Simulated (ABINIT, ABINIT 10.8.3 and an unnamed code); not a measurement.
# Excitons of RbCdF3 (Pm-3m): kernels and approximations

Wanted: excitons and ε₂ of RbCdF3 (Pm-3m), with cost.

Calculated with ABINIT 10.8.3 and the unnamed code; LDA and many-body steps on it, plane waves.

### Step 1. The starting structure

It takes space group Pm-3m (No. 221, cubic). Conventional cell: a = 4.425 Å, b = 4.425 Å, c = 4.425 Å, α = 90.00°, β = 90.00°, γ = 90.00°. Nearest to Rb lie 12 F at 3.13 Å. Nearest to Cd lie 6 F at 2.21 Å. Nearest to F lie 2 Cd at 2.21 Å and 4 Rb at 3.13 Å. Farther neighbours and most contacts between anions are not listed.

The cell and positions are those that the Materials Project relaxed with its own functionals (PBE, PBE+U or r2SCAN), kept fixed.

### Step 2. Empty states on the mesh, 2×2×2 mesh, 73 bands

This step: ABINIT 10.8.3; DFT, LDA, plane waves, norm-conserving pseudopotentials.

The sums over transitions need many empty states on a uniform mesh; this step solves for them.

The input, run.abi:

```
acell 3*1.0 Angstrom
rprim 
  4.424980730000 0.000000000000 0.000000000000
  0.000000000000 4.424980730000 0.000000000000
  0.000000000000 0.000000000000 4.424980730000
ntypat 3
znucl 37 48 9
natom 5
typat 1 2 3 3 3
xred 
  0.000000000000 0.000000000000 0.000000000000
  0.500000000000 0.500000000000 0.500000000000
  0.000000000000 0.500000000000 0.500000000000
  0.500000000000 0.000000000000 0.500000000000
  0.500000000000 0.500000000000 0.000000000000
pp_dirpath "pseudos"
pseudos "Rb.upf, Cd.upf, F.upf"
ecut 47
ngkpt 2 2 2
nshiftk 1
shiftk 0 0 0
kptopt 1
chksymbreak 0
iscf -2
irdden 1
istwfk *1
nband 73
nbdbuf 6
tolwfr 1e-09
nstep 60
prtvol 0
indata_prefix "in"
outdata_prefix "out"
tmpdata_prefix "tmp"
```

The run is started by

```sh
> OMP_NUM_THREADS=1 mpirun -n 4 abinit run.abi > log
```

Numbers of over 12 decimals in the logs are rounded to 6 here.

Output:

```text
.Version 10.8.3 of ABINIT. v10.8.2 released Aug 2026.

 Symmetries : space group Pm -3 m (#221); Bravais cP (primitive cubic)
[... echo of the input left out ...]
== DATASET  1 ==================================================================
-   mpi_nproc: 4, omp_nthreads: 1 (-1 if OMP is not activated)

--- !DatasetInfo
iteration_state: {dtset: 1, }
dimensions: {natom: 5, nkpt: 4, mband: 73, nsppol: 1, nspinor: 1, nspden: 1, mpw: 9045, }
cutoff_energies: {ecut:  47.0, pawecutdg:  -1.0, }
[...]
1.11889    1.16051    1.16051    1.19558    1.19558    1.19558    1.27226    1.27226
   1.27226    1.29381    1.29449    1.29449    1.29449    1.35550    1.37455    1.37455
   1.37456
 prteigrs : prtvol=0 or 1, do not print more k-points.

== END DATASET(S) ==============================================================
================================================================================

 -outvars: echo values of variables after computation  --------
            nband          73
             nkpt           4
          spgroup         221
 [... the other variables as echoed above ...]

 Calculation completed.
```

Run time: 37 s. Hardware: 4 MPI ranks of Intel Xeon Platinum 8488C (Sapphire Rapids), shared host; peak memory 0.4 GiB.

Numbers from this step:

- gap: 2.920 eV
- k of the valence top: 0.5, 0.5, 0.5
- k of the conduction bottom: 0, 0, 0
- least direct gap: 4.460 eV
- k points computed: 4
- lowest point of the top converged band, above the valence top: 33.38 eV

On this mesh the gap is 2.920 eV.

The density comes from a self-consistent run that is not shown.

### Step 3. Screening, 2×2×2 mesh, 67 bands, screening to 98 eV

The RPA dielectric matrix is built and inverted for each q.

This step: RPA screening on LDA, plane waves, norm-conserving pseudopotentials.

run.abi, as its differences from that of step 2:

```diff
@@ -23,10 +23,11 @@
 chksymbreak 0
-iscf -2
-irdden 1
 istwfk *1
-nband 73
-nbdbuf 6
-tolwfr 1e-09
-nstep 60
-prtvol 0
+occopt 1
+irdwfk 1
+optdriver 3
+nband 67
+ecuteps 3.6
+inclvkb 2
+awtr 1
+symchi 1
 indata_prefix "in"
```

Output:

```text
.Version 10.8.3 of ABINIT. v10.8.2 released Aug 2026.

 Symmetries : space group Pm -3 m (#221); Bravais cP (primitive cubic)
[... echo of the input left out ...]
== DATASET  1 ==================================================================
-   mpi_nproc: 4, omp_nthreads: 1 (-1 if OMP is not activated)

--- !DatasetInfo
iteration_state: {dtset: 1, }
dimensions: {natom: 5, nkpt: 4, mband: 67, nsppol: 1, nspinor: 1, nspden: 1, mpw: 9045, }
cutoff_energies: {ecut:  47.0, pawecutdg:  -1.0, }
[...]
--------------------------------------------------------------------------------
[... chi0 elements left out ...]
 For q-point:  0.000010 0.000020 0.000030
  dielectric constant =   2.4000
  dielectric constant without local fields =   2.5459

  Average fulfillment of the sum rule on Im[epsilon] for q-point    1 :     28.88  [%]
[... wings left out ...]
  q-point number  2        q = ( 0.500000, 0.000000, 0.000000) [r.l.u.]
--------------------------------------------------------------------------------
[... chi0 elements left out ...]
  Average fulfillment of the sum rule on Im[epsilon] for q-point    2 :     36.74  [%]

 [... 2 further q-points ...]
```

It took 14 s on 4 MPI ranks; peak memory 1 GiB.

This step gave:

| Quantity | Value |
| --- | --- |
| ε∞ with local fields, on this mesh, along the program's q direction | 2.4 |
| the same without local fields | 2.546 |
| plasma frequency | 28.21 eV |
| plane waves in the screening matrix | 179 |

Local fields lower ε∞ by 6 %. On a Γ-centred mesh this coarse the value itself is usually too large, while a short band sum pulls it down.

### Step 4. Self-energy, 2×2×2 mesh, 67 bands, screening to 98 eV

The self-energy is evaluated for the states that the input lists, and the levels follow from it, in one-shot runs by the linearised quasiparticle equation.

This step: G0W0 on LDA, plane waves, norm-conserving pseudopotentials.

run.abi, as its differences from that of step 3:

```diff
@@ -26,8 +26,17 @@
 irdwfk 1
-optdriver 3
+optdriver 4
 nband 67
+gwcalctyp 0
+ecutsigx 47
+symsigma 1
+nkptgw 2
+kptgw 
+  0.5000000000 0.5000000000 0.5000000000
+  0.0000000000 0.0000000000 0.0000000000
+bdgw 
+  24 28
+  23 28
 ecuteps 3.6
-inclvkb 2
-awtr 1
-symchi 1
+irdscr 1
+ppmodel 1
 indata_prefix "in"
```

Output:

```text
.Version 10.8.3 of ABINIT. v10.8.2 released Aug 2026.

 Symmetries : space group Pm -3 m (#221); Bravais cP (primitive cubic)
[... echo of the input left out ...]
== DATASET  1 ==================================================================
-   mpi_nproc: 4, omp_nthreads: 1 (-1 if OMP is not activated)

--- !DatasetInfo
iteration_state: {dtset: 1, }
dimensions: {natom: 5, nkpt: 4, mband: 67, nsppol: 1, nspinor: 1, nspden: 1, mpw: 9045, }
cutoff_energies: {ecut:  47.0, pawecutdg:  -1.0, }
[...]
Band     E0 <VxcDFT>   SigX SigC(E0)      Z dSigC/dE  Sig(E)    E-E0       E
[...]
27   8.599  -8.476  -3.443  -2.611   0.891  -0.122  -6.318   2.158  10.757
       28   8.599  -8.476  -3.443  -2.611   0.891  -0.122  -6.318   2.158  10.757

== END DATASET(S) ==============================================================
================================================================================

 -outvars: echo values of variables after computation  --------
           etotal      0.0000000000E+00
            nband          67
             nkpt           4
          spgroup         221
 [... the other variables as echoed above ...]

 Calculation completed.
```

The job ended after 6 s (4 MPI ranks; peak memory 0.85 GiB).

Numbers from this step:

```
G0W0 gap on the points computed              : 6.526 eV
starting gap on the mesh                     : 2.920 eV
k of the valence top                         : 0.5, 0.5, 0.5
k of the conduction bottom                   : 0, 0, 0
least direct G0W0 gap on the computed points : 8.266 eV
```

The gap on the mesh goes from 2.92 eV to 6.53 eV, a correction of +3.61 eV.

The gap opens by 3.606 eV; the next steps shift the empty bands rigidly by 3.606 eV. The least direct G0W0 gap is 8.266 eV, so this shift leaves the direct transitions −0.20 eV off.

### Step 5. Excitons

Light makes an electron and a hole together. The Bethe-Salpeter equation adds their screened attraction and their exchange, in a window of bands around the gap.

This step: Bethe-Salpeter equation on LDA with a scissors shift, plane waves, norm-conserving pseudopotentials.

run.abi, as its differences from that of step 4:

```diff
@@ -26,17 +26,17 @@
 irdwfk 1
-optdriver 4
-nband 67
-gwcalctyp 0
-ecutsigx 47
-symsigma 1
-nkptgw 2
-kptgw 
-  0.5000000000 0.5000000000 0.5000000000
-  0.0000000000 0.0000000000 0.0000000000
-bdgw 
-  24 28
-  23 28
+optdriver 99
+bs_calctype 1
+mbpt_sciss 3.606 eV
+bs_loband 12
+nband 28
+bs_exchange_term 1
+bs_coulomb_term 11
+bs_coupling 0
+bs_algorithm 1
+bs_freq_mesh 0 14 0.1 eV
+zcut 0.15 eV
 ecuteps 3.6
+ecutwfn 23.5
+inclvkb 2
 irdscr 1
-ppmodel 1
 indata_prefix "in"
```

Output:

```text
.Version 10.8.3 of ABINIT. v10.8.2 released Aug 2026.

 Symmetries : space group Pm -3 m (#221); Bravais cP (primitive cubic)
[... echo of the input left out ...]
== DATASET  1 ==================================================================
-   mpi_nproc: 4, omp_nthreads: 1 (-1 if OMP is not activated)

--- !DatasetInfo
iteration_state: {dtset: 1, }
dimensions: {natom: 5, nkpt: 4, mband: 28, nsppol: 1, nspinor: 1, nspden: 1, mpw: 3191, }
cutoff_energies: {ecut:  23.5, pawecutdg:  -1.0, }
electrons: {nelect:   5.00000000E+01, charge:   0.00000000E+00, occopt:   1.00000000E+00, tsmear:   1.00000000E-02, }

 Exciton: Calculation of dielectric properties by solving the Bethe-Salpeter equation
 in frequency domain and reciprocal space on a transitions basis set.
 Based on a program developed by L. Reining, V. Olevano, F. Sottile,
 S. Albrecht, and G. Onida. Incorporated in ABINIT by M. Giantomassi.

.Using double precision arithmetic ; gwpc =  8

[... cell and pseudopotentials left out ...]
--------------------------------------------------------------------------------

 ==== K-mesh for the wavefunctions ====
 Number of points in the irreducible wedge :     4
[... list of points left out ...]
 Together with 48 symmetry operations and time-reversal symmetry
 yields     8 points in the full Brillouin Zone.

 ==== Q-mesh for the screening function ====
 Number of points in the irreducible wedge :     4
[... list of points left out ...]
 Together with 48 symmetry operations and time-reversal symmetry
 yields     8 points in the full Brillouin Zone.

 vcoul_init : cutoff-mode = AUXILIARY_FUNCTION
 q-points for optical limit:   1
     1)      0.000010    0.000020    0.000030
 setmesh: FFT mesh size selected  =    25x   25x   25
          total number of points  =        15625

 ==== Fundamental parameters for the solution of the Bethe-Salpeter equation: ====
 Algorithm: Direct diagonalization.
 Dimension of the v, W matrices,  npweps  = 179
 Cutoff for the wavefunctions,    npwwfn  = 3191
 Number of k-points in the IBZ,   nkibz   = 4
 Highest empty band included,     nband   = 28
 === Spin UP ===
 Number of resonant transitions          336
 Lowest occupied state                   12
 Highest occupied state                  25
 Lowest unoccupied state                 26
 Highest unoccupied state                28
 Minimum frequency [eV]           Emin    =   0.00
 Maximum frequency [eV]           Emax    =  14.00
 Frequency step [eV]              dE      =   0.10
 Lorentzian broadening [eV]       eta     =   0.15
 RPA L0 with KS energies and KS wavefunctions
 Scissors operator energy [eV] =          3.61
 Local fields effects (v term) included
 Excitonic effects (W term) included
 Full W_GG' included
 W is read from an external SCR file
 Resonant-only calculation (Hermitian case)

 Calculating epsilon_Macro(q-->0,w), along the following directions:
 q = (  1.330854  0.000000  0.000000) [r.l.u.]
 q = (  0.000000  1.330854  0.000000) [r.l.u.]
 q = (  0.000000  0.000000  1.330854) [r.l.u.]
 q = (  1.330854  0.000000  0.000000) [r.l.u.]
 q = (  0.000000  1.330854  0.000000) [r.l.u.]
 q = (  0.000000  0.000000  1.330854) [r.l.u.]
 Number of electrons calculated from density =   49.9710; Expected =   50.0000
 average of density, n =  0.085465
 r_s =    1.4083
 omega_plasma =   28.2000 [eV]

. Writing resonant excitonic Hamiltonian on file out_BSR; file size=   0.00 [Gb].
 Direct diagonalization of the resonant excitonic Hamiltonian, Matrix size= 336
. Using LAPACK sequential version.
 Excitonic eigenvalues in eV up to n=   32
   6.22745   6.22746   6.22747   6.34255   6.34256   6.34260   7.91794   7.91816
   7.91818   8.42454   8.42457   8.42473   8.47223   8.47235   8.47238   8.59754
   8.59756   8.60015   8.81718   8.81787   8.81787   8.84433   8.84434   8.84565
   8.94053   8.94054   9.09827   9.14072   9.14093   9.14094   9.24998   9.25102

 First excitonic eigenvalue=    6.23 [eV]
 Last  excitonic eigenvalue=   17.24 [eV]

 GW  direct gap       8.07  0.00 [eV]
 EXC direct gap       6.23  0.00 [eV]
 EXC binding energy   1.84  0.00 [eV]

 Excitonic eigenvalues up to the GW energy gap [eV]
  1 (  6.23  0.00)
  2 (  6.23  0.00)
  3 (  6.23  0.00)
  4 (  6.34  0.00)
  5 (  6.34  0.00)
  6 (  6.34  0.00)
  7 (  7.92  0.00)
  8 (  7.92  0.00)
  9 (  7.92  0.00)

 Macroscopic dielectric function:
 omega [eV] <KS_RPA_nlf>  <GW_RPA_nlf>  <BSE>
   0.0000   1.6763   0.0000   1.4461   0.0000   1.5902   0.0000
   0.1000   1.6765   0.0005   1.4461   0.0001   1.5903   0.0003
   0.2000   1.6770   0.0010   1.4462   0.0002   1.5906   0.0006
   0.3000   1.6778   0.0015   1.4464   0.0004   1.5911   0.0009
   0.4000   1.6790   0.0020   1.4467   0.0005   1.5918   0.0012
   0.5000   1.6806   0.0026   1.4471   0.0006   1.5926   0.0015
   0.6000   1.6824   0.0031   1.4475   0.0007   1.5937   0.0018
   0.7000   1.6847   0.0037   1.4480   0.0008   1.5950   0.0021
   0.8000   1.6873   0.0042   1.4486   0.0010   1.5965   0.0024
   0.9000   1.6903   0.0048   1.4493   0.0011   1.5982   0.0027

 Writing KS-RPA macroscopic dielectric function without local fields to file: out_RPA_NLF_MDF
 Writing GW-RPA macroscopic dielectric function without local fields to file: out_GW_NLF_MDF
 Writing EXC Macroscopic dielectric function to file: out_EXC_MDF

== END DATASET(S) ==============================================================
================================================================================

 -outvars: echo values of variables after computation  --------
           etotal      0.0000000000E+00
            nband          28
             nkpt           4
          spgroup         221
 [... the other variables as echoed above ...]

 Calculation completed.
```

Wall time 7.5 s (4 MPI ranks); peak memory 0.43 GiB.

This step gave:

- direct gap of the transition levels: 8.066 eV
- transitions in the window: 336
- first strong exciton (over a fiftieth of the strongest listed): 6.227 eV
- lowest state: 6.227 eV
- binding of the lowest state below the direct gap: 1.839 eV
- Coulomb term of one mesh cell: 1.925 eV

The binding is 0.96 times the screened Coulomb term of one mesh cell (1.93 eV), so it is not shown settled.

The lowest state lies at 6.227 eV, 1.839 eV under the direct gap.

Lines within 3 meV are set at the lowest of them, and the highest group, which the list may cut short, is left out. Lines of the exciton spectrum (strongest = 100):

| position (eV) | lines merged | oscillator strength, relative |
| --- | --- | --- |
| 6.228 | 3 | 100 |
| 6.343 | 3 | 0.0 |
| 7.918 | 3 | 35 |
| 8.425 | 3 | 0.0 |
| 8.472 | 3 | 0.0 |

The ε₂ has structure finer than the step of the table below, so its rows give means over 0.5 eV, whole bins alone (the curve runs from 0 to 13.9 eV). Peaks (eV: height): BSE 6.20: 4.39, 7.90: 1.69, 8.90: 2.92, 10.20: 1.80; no electron-hole interaction 8.10: 2.80, 9.80: 0.805, 11.00: 2.06, 12.30: 3.62, 13.20: 1.49, 13.80: 1.13; Kohn-Sham, no shift 4.50: 2.75, 6.20: 0.791, 7.40: 2.06, 8.70: 3.61, 9.60: 1.50, 10.20: 1.12, 12.70: 0.686.

Mean over the three Cartesian directions of q; broadening 0.15 eV; transition window only. Limits: finite bands, cutoff and mesh; d shell near the gap, gap tends to lie low; no spin-orbit coupling; coarse k mesh; exciton not shown settled in the k mesh. The ε₂ by photon energy; means over each step:

| photon energy (eV) | BSE | no electron-hole interaction | Kohn-Sham, no shift |
| --- | --- | --- | --- |
| 0.5 | 0.0015 | 6.0e-4 | 0.00258 |
| 1.0 | 0.00304 | 0.00121 | 0.00545 |
| 1.5 | 0.00481 | 0.00188 | 0.00908 |
| 2.0 | 0.00689 | 0.00260 | 0.0141 |
| 2.5 | 0.00956 | 0.00342 | 0.0225 |
| 3.0 | 0.0132 | 0.00441 | 0.0391 |
| 3.5 | 0.0186 | 0.00558 | 0.0862 |
| 4.0 | 0.0273 | 0.00709 | 0.402 |
| 4.5 | 0.0435 | 0.00906 | 1.77 |
| 5.0 | 0.0817 | 0.0118 | 0.303 |
| 5.5 | 0.228 | 0.0160 | 0.142 |
| 6.0 | 1.90 | 0.0230 | 0.470 |
| 6.5 | 1.60 | 0.0367 | 0.347 |
| 7.0 | 0.263 | 0.0726 | 0.958 |
| 7.5 | 0.382 | 0.256 | 1.38 |
| 8.0 | 1.08 | 1.75 | 0.654 |
| 8.5 | 0.935 | 0.475 | 2.48 |
| 9.0 | 2.17 | 0.144 | 2.12 |
| 9.5 | 0.643 | 0.355 | 1.05 |
| 10.0 | 1.32 | 0.436 | 0.868 |
| 10.5 | 1.35 | 0.666 | 0.565 |
| 11.0 | 0.700 | 1.59 | 0.235 |
| 11.5 | 0.552 | 0.579 | 0.105 |
| 12.0 | 0.343 | 1.99 | 0.304 |
| 12.5 | 0.343 | 2.64 | 0.453 |
| 13.0 | 0.221 | 0.994 | 0.225 |
| 13.5 | 0.143 | 0.910 | 0.0923 |

### Step 6. Triplet (no exchange term)

run.abi, as its differences from that of step 5:

```diff
@@ -29,5 +29,5 @@
 mbpt_sciss 3.606 eV
-bs_loband 12
-nband 28
-bs_exchange_term 1
+bs_loband 17
+nband 27
+bs_exchange_term 0
 bs_coulomb_term 11
@@ -35,3 +35,3 @@
 bs_algorithm 1
-bs_freq_mesh 0 14 0.1 eV
+bs_freq_mesh 0 12 0.1 eV
 zcut 0.15 eV
```

Output:

```text
.Version 10.8.3 of ABINIT. v10.8.2 released Aug 2026.

 Symmetries : space group Pm -3 m (#221); Bravais cP (primitive cubic)
[... echo of the input left out ...]
== DATASET  1 ==================================================================
-   mpi_nproc: 4, omp_nthreads: 1 (-1 if OMP is not activated)

--- !DatasetInfo
iteration_state: {dtset: 1, }
dimensions: {natom: 5, nkpt: 4, mband: 27, nsppol: 1, nspinor: 1, nspden: 1, mpw: 3191, }
cutoff_energies: {ecut:  23.5, pawecutdg:  -1.0, }
electrons: {nelect:   5.00000000E+01, charge:   0.00000000E+00, occopt:   1.00000000E+00, tsmear:   1.00000000E-02, }

 Exciton: Calculation of dielectric properties by solving the Bethe-Salpeter equation
 in frequency domain and reciprocal space on a transitions basis set.
 Based on a program developed by L. Reining, V. Olevano, F. Sottile,
 S. Albrecht, and G. Onida. Incorporated in ABINIT by M. Giantomassi.

.Using double precision arithmetic ; gwpc =  8

[... cell and pseudopotentials left out ...]
--------------------------------------------------------------------------------

 ==== K-mesh for the wavefunctions ====
 Number of points in the irreducible wedge :     4
[... list of points left out ...]
 Together with 48 symmetry operations and time-reversal symmetry
 yields     8 points in the full Brillouin Zone.

 ==== Q-mesh for the screening function ====
 Number of points in the irreducible wedge :     4
[... list of points left out ...]
 Together with 48 symmetry operations and time-reversal symmetry
 yields     8 points in the full Brillouin Zone.

 vcoul_init : cutoff-mode = AUXILIARY_FUNCTION
 q-points for optical limit:   1
     1)      0.000010    0.000020    0.000030
 setmesh: FFT mesh size selected  =    25x   25x   25
          total number of points  =        15625
[...]
average of density, n =  0.085465
 r_s =    1.4083
 omega_plasma =   28.2000 [eV]

. Writing resonant excitonic Hamiltonian on file out_BSR; file size=   0.00 [Gb].
 Direct diagonalization of the resonant excitonic Hamiltonian, Matrix size= 144
. Using LAPACK sequential version.
 Excitonic eigenvalues in eV up to n=   32
   6.19664   6.19921   6.20020   6.31725   6.31852   6.32080   7.80954   7.81860
   7.82478   7.92851   7.92862   8.43216   8.43222   8.43239   8.45820   8.45837
   8.45841   8.60402   8.78171   8.81062   8.81188   8.82301   8.83802   8.84754
   8.85177   9.11853   9.11854   9.16335   9.22259   9.25192   9.25311   9.25355

 First excitonic eigenvalue=    6.20 [eV]
 Last  excitonic eigenvalue=   14.41 [eV]

 GW  direct gap       8.07  0.00 [eV]
 EXC direct gap       6.20  0.00 [eV]
 EXC binding energy   1.87  0.00 [eV]

 Excitonic eigenvalues up to the GW energy gap [eV]
  1 (  6.20  0.00)
  2 (  6.20  0.00)
  3 (  6.20  0.00)
[...]
10 (  7.93  0.00)
 11 (  7.93  0.00)

 Macroscopic dielectric function:
 omega [eV] <KS_RPA_nlf>  <GW_RPA_nlf>  <BSE>
   0.0000   1.5275   0.0000   1.3375   0.0000   1.4497   0.0000
   0.1000   1.5277   0.0005   1.3376   0.0001   1.4498   0.0002
   0.2000   1.5281   0.0009   1.3377   0.0002   1.4501   0.0005
[...]
0.8000   1.5374   0.0038   1.3397   0.0008   1.4551   0.0020
   0.9000   1.5402   0.0044   1.3403   0.0009   1.4565   0.0023

 Writing KS-RPA macroscopic dielectric function without local fields to file: out_RPA_NLF_MDF
 Writing GW-RPA macroscopic dielectric function without local fields to file: out_GW_NLF_MDF
 Writing EXC Macroscopic dielectric function to file: out_EXC_MDF

== END DATASET(S) ==============================================================
================================================================================

 -outvars: echo values of variables after computation  --------
           etotal      0.0000000000E+00
            nband          27
             nkpt           4
          spgroup         221
 [... the other variables as echoed above ...]

 Calculation completed.
```

It took 4.8 s on 4 MPI ranks; peak memory 0.46 GiB.

The lowest triplet lies at 6.197 eV; without spin-orbit coupling triplets are dark, so no spectrum is read.

[end of part 1 of 3]

[Paths, hosts, dates, memory and timing lines, banners, echoed tables and standing remarks are left out of the program output.]

[Logs are printed without paths, hosts, clocks, repeated set-up lines and the standing remarks that a program may print on its own settings, such as how far it seeks lower states.]

[Runs of the session that timed out or met a known fault of the program may be left out.]

[Hosts, paths, dates, database ids (printed as entryN), source tags and the programs' standing remarks are cut or masked in the printed files.]

[G0W0 gaps are taken among the corrected bands and points alone; a level outside them can change the order at an edge.]

[Where the unnamed code stands beside ABINIT at settings called matched, ABINIT's density can come from a denser mesh and the files from another edition; pairs whose starting gaps differed by over 0.03 eV were left out, so agreement reads better than it is.]
